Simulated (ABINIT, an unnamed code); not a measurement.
Two runs on LiH (Fm-3m).

The database entry behind the starting cell differs from later determinations by our own check (the deuteride, about 0.2 % short), so it need not match the best structure at ambient conditions.

```
Li H
1.0
     0.00000    2.03675    2.03675
     2.03675    0.00000    2.03675
     2.03675    2.03675    0.00000
Li H
1 1
Direct
  0.00000 0.00000 0.00000
  0.50000 0.50000 0.50000
```

The cell and positions come from the Crystallography Open Database and are kept as given unless a step says otherwise.

The first (ABINIT, G0W0 on PBE, norm-conserving files, 8×8×8 mesh, 127 bands, screening to 283 eV, Godby-Needs plasmon pole) moved the gap on the mesh from 3.02 eV to 4.97 eV.

Question: What gap does the second give (unnamed code, G0W0 on PBE, norm-conserving files, 8×8×8 mesh, 127 bands, screening to 283 eV, Godby-Needs plasmon pole)?

4.95 eV, that is −0.02 eV from the first. The unnamed code solves the quasiparticle equation, where the first program linearises it; linearised, the unnamed code gives 4.970 eV. The starting gaps are 3.022 eV and 3.022 eV, so the corrections differ by −0.022 eV. No run here separates the causes.

In the G0W0 run levels were corrected at 2 k points alone, so a gap called «on the mesh» is the least over those, and an edge elsewhere would be missed.

Wall times in the study that this comes from, which may hold more runs than are used here (PBE, LiH, 2 atoms, k-mesh 8×8×8), on shared hosts:

| program | run | cutoff | bands | empty bands | screening cutoff | frequencies | hardware | wall time |
| --- | --- | --- | --- | --- | --- | --- | --- | --- |
| unnamed code | G0W0 | 898 eV | – | 125 | 283 eV | plasmon pole | 8 threads of Intel Xeon Platinum 8488C (Sapphire Rapids) | 6.6 s |

Each time is that of one step. Some steps read the files of earlier runs, which need not all be listed here.

[Paths, hosts, dates, memory and timing lines, banners, echoed tables and standing remarks are left out of the program output.]

[Logs are printed without paths, hosts, clocks, repeated set-up lines and the standing remarks that a program may print on its own settings, such as how far it seeks lower states.]

[Runs of the session that timed out or met a known fault of the program may be left out.]

[Hosts, paths, dates, database ids (printed as entryN), source tags and the programs' standing remarks are cut or masked in the printed files.]

[G0W0 gaps are taken among the corrected bands and points alone; a level outside them can change the order at an edge.]

[Where the unnamed code stands beside ABINIT at settings called matched, ABINIT's density can come from a denser mesh and the files from another edition; pairs whose starting gaps differed by over 0.03 eV were left out, so agreement reads better than it is.]
